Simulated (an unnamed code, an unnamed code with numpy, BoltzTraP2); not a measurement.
# Band extrema and thermoelectric coefficients of CdTe, part 2 of 3

Wanted: the gap, valleys, effective masses and constant-relaxation-time transport of CdTe.

unnamed code; DFT PBEsol, scalar-relativistic, plane waves, PAW.

So far, gap on the ground-state mesh (eV): step 2 (a first look on a coarse mesh) 0.755; step 3 (k-mesh 8×8×8, smearing width 0.02 eV) 0.757.

The database entry behind the starting cell differs from later determinations by our own check (an axis about 1.1 % short against later determinations), so it need not match the best structure at ambient conditions.

## Step 5: Curvature at the band edges

Central differences along 13 directions give the curvature at each extremum. Two step lengths are used, which the caption names.

Contents of input.yaml:

```yaml
crystal:
  lattice:
    - [0.0, 3.205, 3.205]
    - [3.205, 0.0, 3.205]
    - [3.205, 3.205, 0.0]
  atoms:
    - { symbol: Cd, position: [0.0, 0.0, 0.0] }
    - { symbol: Te, position: [0.75, 0.75, 0.75] }
kpoints:
  mp_grid: { grid: [8, 8, 8] }
hamiltonian:
  xc: pbesol
scf:
  occupations: { method: gaussian, width: 0.01 }
  n_extra_bands: 8
output:
  eigenvalues: true
  eigenstates:
    kpoints:
      - [0.0, 0.0, 0.0]
      - [0.0, 0.004080733, 0.004080733]
      - [0.004080733, 0.0, 0.004080733]
      - [0.004080733, 0.004080733, 0.0]
      - [0.002885514, 0.002885514, 0.005771028]
      - [-0.002885514, 0.002885514, 0.0]
      - [0.002885514, 0.005771028, 0.002885514]
      - [-0.002885514, 0.0, 0.002885514]
      [... 98 more points cut here ...]
checkpoint:
  read: start.run
  write: ck
  compress: false
  write_wavefunctions: false
  write_every: 100000
```

Command:

```sh
$ dft run input.yaml --threads 4 --pin off --max-ram 9216MiB --backend cpu --events-out ev --progress --plain --runs-dir out
```

Numbers of over 12 decimals in the logs are rounded to 6 here.

What it wrote:

```text
[...]
Crystal: 2 atoms, lattice volume = 65.844 Å³
Basis set: ecut = 420 eV, 1243 PW (Γ)
Bands: 26, of which v1, the nominal top of the filled ones, is band 18 counted from 1 (17 counted from 0)
Symmetry: 24 space group operations
[...]
k-points: 29 of 512 (time reversal used)
[...]
SCF iter   2: F=-15086.330744 eV  HF=-15086.330744 eV  |F-HF|=5.22e-10  |Δ(HF+E_count)|=   1.18e-7  Δρ=1.72e-6  dr2=1.34e-9  ethr=2.98e-11  ⟨swp⟩=5.7  Hψ=2810  notcnv=0
SCF 1 converged in 2 iterations: F = -15086.330744 eV  dr2 = 1.34e-9
[...]
SCF converged after 2 iterations
Free energy (F): -15086.330744 eV
[...]
Internal energy: -15086.330744 eV  (E = F + TS)
E sigma→0 (E₀):  -15086.330744 eV
Fermi energy:    8.176154 eV
[...]
--- Band table (eV; the first three rows and the last of 29) ---
  k-point 0: bands = [... 14 lower, -0.2800, 7.7975, 7.7975, 7.7975, 8.5547, 12.3411, 12.3411, 12.3411, ... 4 higher]
  k-point 1: bands = [... 14 lower, -0.2811, 6.5206, 7.6486, 7.6486, 9.4516, 12.3173, 12.5643, 12.5643, ... 4 higher]
  k-point 2: bands = [... 14 lower, -0.2808, 4.9502, 7.3357, 7.3357, 9.7611, 12.9139, 12.9139, 13.1290, ... 4 higher]
  k-point 28: bands = [... 14 lower, 0.3328, 3.4188, 5.3167, 5.4290, 12.1341, 12.3799, 13.3227, 13.9971, ... 4 higher]
```

The job ended after 2.1 s (4 threads of Intel Xeon Platinum 8559C (Emerald Rapids), shared host; peak memory 0.44 GiB; 7.5 s of CPU time).

Numbers from this step:

```yaml
gap: 0.7573 eV
least_direct_gap_at_the_extrema: 0.7573 eV
```

Principal masses from central differences at 0.008 and 0.03 1/Å; none where several bands meet, where no mass tensor could be fitted or where the gap at the point is too small for a parabola. Band extrema:

```csv
band,point,k1,k2,k3,valleys in the zone,degeneracy,E - E_VBM (eV),direct gap there (eV),m1 (m_e),m2 (m_e),m3 (m_e),DOS mass of one valley (m_e),conductivity mass (m_e),non-parabolicity (1/eV)
conduction,Γ,0,0,0,1,1,0.7573,0.7573,0.0611,0.0611,0.0611,0.0611,0.0611,1.4
valence,Γ,0,0,0,1,3,0,0.7573,-,-,-,-,-,-
```

Cartesian directions of the cell. Directional masses, by row:

| band | point | branch from the edge | offset from the edge (eV) | m along 100 (m_e) | m along 010 (m_e) | m along 001 (m_e) | m along 110 (m_e) | m along 101 (m_e) | m along 011 (m_e) | m along 111 (m_e) |
| --- | --- | --- | --- | --- | --- | --- | --- | --- | --- | --- |
| conduction | Γ | 1 | 0 | 0.0611 | 0.0611 | 0.0611 | 0.0611 | 0.0611 | 0.0611 | 0.0611 |
| valence | Γ | 1 | 0 | 0.481 | 0.481 | 0.481 | 2.5 | 2.5 | 2.5 | 1.05 |
| valence | Γ | 2 | 0 | 0.481 | 0.481 | 0.481 | 0.481 | 0.481 | 0.481 | 1.05 |
| valence | Γ | 3 | 0 | 0.0621 | 0.0621 | 0.0621 | 0.0562 | 0.0562 | 0.0562 | 0.0545 |

The band alignment (eV, zero at the valence-band maximum):

|  | energy (eV) |
| --- | --- |
| conduction Γ | 0.76 |
| valence Γ | 0.00 |
| valence Γ | 0.00 |
| valence Γ | 0.00 |

The refined gap is 0.757 eV, within a few meV of the value on the ground-state mesh. The valence top is threefold here, which spin–orbit coupling would split.

## Step 6: Transport from the interpolated bands

Boltzmann transport with one relaxation time: doping only moves the chemical potential, and τ drops out of the Seebeck and Hall coefficients.

This step: DFT PBEsol, scalar-relativistic, plane waves, PAW (unnamed code with numpy post-processing).

Numbers from this step:

```
hole density-of-states mass at 300 K     : 1.46 m_e, all valleys
electron density-of-states mass at 300 K : 0.0716 m_e, all valleys; rough where light
gap used                                 : 0.7573 eV
```

Rigid bands, constant relaxation time; rows that the mesh does not resolve are left out; x, y and z agree. Transport, by row:

```
T (K)  doping (cm^-3, + holes)  mu - E_VBM (eV)  S x (uV/K)  sigma/tau x (1/(Ω m s))  kappa_e/tau x (W/(m K s))  S² sigma/tau x (W/(m K² s))  R_H, B along z (cm³/C)  Lorenz number (1e-8 V²/K²)  conductivity mass (m_e)  minority/majority carriers  mean S with tau ~ 1/DOS (uV/K)
  300                 -1.00e21             1.95       -37.6                  8.43e19                    6.14e14                      1.19e11                -0.00474                        2.43                    0.334                    7.90e-35                            -6.9
  300                 -3.00e20            1.713       -17.1                  2.79e19                    2.19e14                       8.16e9                 -0.0179                        2.61                    0.303                    2.40e-30                            18.3
  300                 -1.00e20            1.388       -17.5                  1.43e19                    1.04e14                       4.35e9                 -0.0604                        2.42                    0.197                    2.20e-24                               4
  300                 -3.00e19            1.121       -28.1                  6.46e18                    4.66e13                       5.11e9                  -0.208                        2.41                    0.131                    2.20e-19                            -3.7
  300                  1.00e17           0.1574       758.7                  5.27e15                    2.90e10                       3.03e9                    75.7                        1.83                    0.535                    4.00e-10                           702.7
  300                  1.00e18           0.0977       560.4                  5.27e16                    2.90e11                      1.65e10                    7.56                        1.83                    0.535                    4.00e-12                           504.7
  300                  3.00e18            0.069         466                  1.58e17                    8.70e11                      3.44e10                    2.51                        1.83                    0.534                    4.40e-13                           410.9
  300                  1.00e19           0.0366       363.2                  5.29e17                    2.91e12                      6.98e10                   0.747                        1.83                    0.532                    3.80e-14                           310.2
  300                  3.00e19           0.0046         271                  1.60e18                    8.80e12                      1.18e11                   0.243                        1.83                    0.527                    3.60e-15                           223.4
  300                  1.00e20          -0.0385       173.8                  5.45e18                    3.05e13                      1.65e11                  0.0689                        1.87                    0.517                    2.10e-16                             139
  300                  3.00e20           -0.099        95.6                  1.63e19                    1.02e14                      1.49e11                  0.0215                        2.08                    0.518                    6.60e-18                            68.9
  300                  1.00e21          -0.2249        46.4                  5.00e19                    3.52e14                      1.08e11                 0.00587                        2.35                    0.564                    1.50e-20                            26.9
  600                 -3.00e20             1.69         -46                  2.84e19                    5.14e14                      6.00e10                 -0.0181                        3.02                    0.298                    2.90e-15                              29
  600                 -1.00e20            1.378       -35.5                  1.41e19                    2.05e14                      1.77e10                 -0.0613                        2.43                      0.2                    3.60e-12                             5.2
  600                 -3.00e19            1.109       -57.6                  6.27e18                    8.65e13                      2.08e10                  -0.211                         2.3                    0.135                     2.20e-9                             -11
  600                 -1.00e19           0.9427       -98.6                  2.66e18                    3.40e13                      2.58e10                  -0.637                        2.13                    0.106                     1.60e-7                           -36.3
  600                 -1.00e18           0.7473      -252.8                  3.20e17                    3.58e12                      2.04e10                   -6.38                        1.87                   0.0882                     7.20e-5                          -194.3
  600                 -1.00e17            0.619      -442.1                  3.31e16                    4.38e11                       6.47e9                   -63.1                        2.21                   0.0859                      0.0085                          -386.8
  600                  1.00e17           0.3723         754                  5.64e15                    5.28e11                       3.21e9                    40.6                        15.6                    0.504                      0.0087                          -540.6
  600                  1.00e18           0.2536       641.6                  5.31e16                    6.11e11                      2.19e10                    6.64                        1.92                    0.531                     8.80e-5                           519.7
  600                  3.00e18           0.1966       547.8                  1.59e17                    1.70e12                      4.78e10                    2.22                        1.78                    0.531                     9.70e-6                           493.3
  600                  1.00e19           0.1335       444.4                  5.31e17                    5.63e12                      1.05e11                   0.665                        1.77                    0.531                     8.60e-7                           398.1
  600                  3.00e19           0.0742       350.5                  1.59e18                    1.70e13                      1.96e11                    0.22                        1.78                    0.531                     9.10e-8                           305.8
  600                  1.00e20           0.0034       249.5                  5.30e18                    5.80e13                      3.30e11                  0.0649                        1.82                    0.532                     6.90e-9                           207.4
  600                  3.00e20          -0.0772       163.2                  1.57e19                    1.83e14                      4.18e11                  0.0209                        1.95                    0.539                    4.90e-10                           124.3
  600                  1.00e21          -0.2148        89.2                  4.93e19                    6.46e14                      3.92e11                 0.00573                        2.18                    0.572                    1.00e-11                            55.7
  900                 -1.00e20            1.361       -57.1                  1.38e19                    3.20e14                      4.49e10                 -0.0624                        2.58                    0.205                     6.20e-8                               5
  900                 -3.00e19            1.089       -86.8                  5.98e18                    1.20e14                      4.51e10                  -0.216                        2.23                    0.141                     6.90e-6                           -21.8
  900                 -1.00e19           0.9143      -140.7                  2.46e18                    4.51e13                      4.87e10                  -0.651                        2.04                    0.115                     2.00e-4                           -67.9
  900                 -3.00e18           0.7783      -222.1                  8.26e17                    1.50e13                      4.07e10                   -2.16                        2.02                    0.103                      0.0038                          -151.6
  900                 -1.00e18           0.6817      -298.9                  2.97e17                    7.90e12                      2.66e10                   -6.18                        2.95                        -                       0.038                          -238.7
  900                 -1.00e17           0.5701      -294.9                  8.52e16                    1.26e13                       7.41e9                   -19.5                        16.4                        -                        0.62                          -353.4
  900                  1.00e17           0.5332      -180.5                  6.19e16                    1.65e13                       2.02e9                   -22.5                        29.6                        -                        0.63                            -391
  900                  1.00e18           0.4274       450.7                  6.62e16                    1.57e13                      1.34e10                   -1.45                        26.4                        -                       0.041                          -457.2
  900                  3.00e18           0.3449       564.4                  1.59e17                    8.68e12                      5.08e10                    1.64                        6.05                    0.533                       0.005                          -247.6
  900                  1.00e19           0.2512       492.5                  5.16e17                    1.02e13                      1.25e11                   0.612                        2.21                    0.547                     4.50e-4                             259
  900                  3.00e19            0.164       401.2                  1.54e18                    2.57e13                      2.48e11                   0.207                        1.85                    0.548                     4.80e-5                           329.9
  900                  1.00e20           0.0638       299.7                  5.12e18                    8.48e13                      4.60e11                  0.0616                        1.84                    0.551                     4.00e-6                           250.4
  900                  3.00e20          -0.0406       210.6                  1.52e19                    2.60e14                      6.72e11                    0.02                        1.91                    0.558                     3.50e-7                           164.6
  900                  1.00e21          -0.1965       126.1                  4.82e19                    9.04e14                      7.66e11                 0.00556                        2.08                    0.584                     1.40e-8                            83.2
```

Mean of the diagonal. The Seebeck coefficient by p-type doping:

| p-type doping (cm^-3) | 300 K (μV/K) | 600 K (μV/K) | 900 K (μV/K) |
| --- | --- | --- | --- |
| 1.0e17 | 759 | 754 | -180 |
| 1.0e18 | 560 | 642 | 451 |
| 3.0e18 | 466 | 548 | 564 |
| 1.0e19 | 363 | 444 | 492 |
| 3.0e19 | 271 | 350 | 401 |
| 1.0e20 | 174 | 250 | 300 |
| 3.0e20 | 95.6 | 163 | 211 |
| 1.0e21 | 46.4 | 89.2 | 126 |

Table of density of states by energy, zero at the valence-band maximum; read off at these points:

energy (eV), density of states (states/eV/cell) and a bar:
```
    -1.50       1.93 ###########################
    -1.40       2.12 ##############################
    -1.34       2.09 ##############################
    -1.30       1.91 ###########################
    -1.20       1.95 ############################
    -1.10       1.94 ###########################
    -1.00       1.94 ###########################
    -0.90       1.83 ##########################
    -0.80       1.54 ######################
    -0.70       1.19 #################
    -0.60       0.95 ##############
    -0.50       0.83 ############
    -0.40       0.69 ##########
    -0.30       0.57 ########
    -0.20       0.41 ######
    -0.10       0.29 ####
     0.00       0.02 
     0.10       0.00 
     0.20       0.00 
     0.30       0.00 
     0.40       0.00 
     0.50       0.00 
     0.60       0.00 
     0.70       0.00 
     0.80       0.00 
     0.90       0.01 
     1.00       0.00 
     1.10       0.01 
     1.20       0.01 
     1.30       0.01 
     1.40       0.03 
     1.50       0.02 
     1.60       0.03 
     1.70       0.06 #
     1.80       0.15 ##
     1.90       0.24 ###
     2.00       0.41 ######
     2.10       0.44 ######
     2.14       0.54 ########
     2.20       0.52 #######
```

The hot, lightly doped rows show conduction by both carriers. Its onset is set by the gap, which a semilocal level does not get right.

Settings: bands on 18×18×18 points, 1247 star functions (5 a point), sums on 108×108×108; no shift of the gap.

The thermal density-of-states mass of electrons, 0.072 mₑ, differs from 0.061 mₑ from the curvature and the valley count: the sum on the mesh is rough for so light a band.

(Continued in part 3 of 3.)

[Launcher and loader lines and one remark on files are left out of these logs.]

[Logs are printed without paths, hosts, clocks, repeated set-up lines and the standing remarks that a program may print on its own settings, such as how far it seeks lower states.]

[Hosts, paths, dates, database ids (printed as entryN), source tags and the programs' standing remarks are cut or masked in the printed files.]
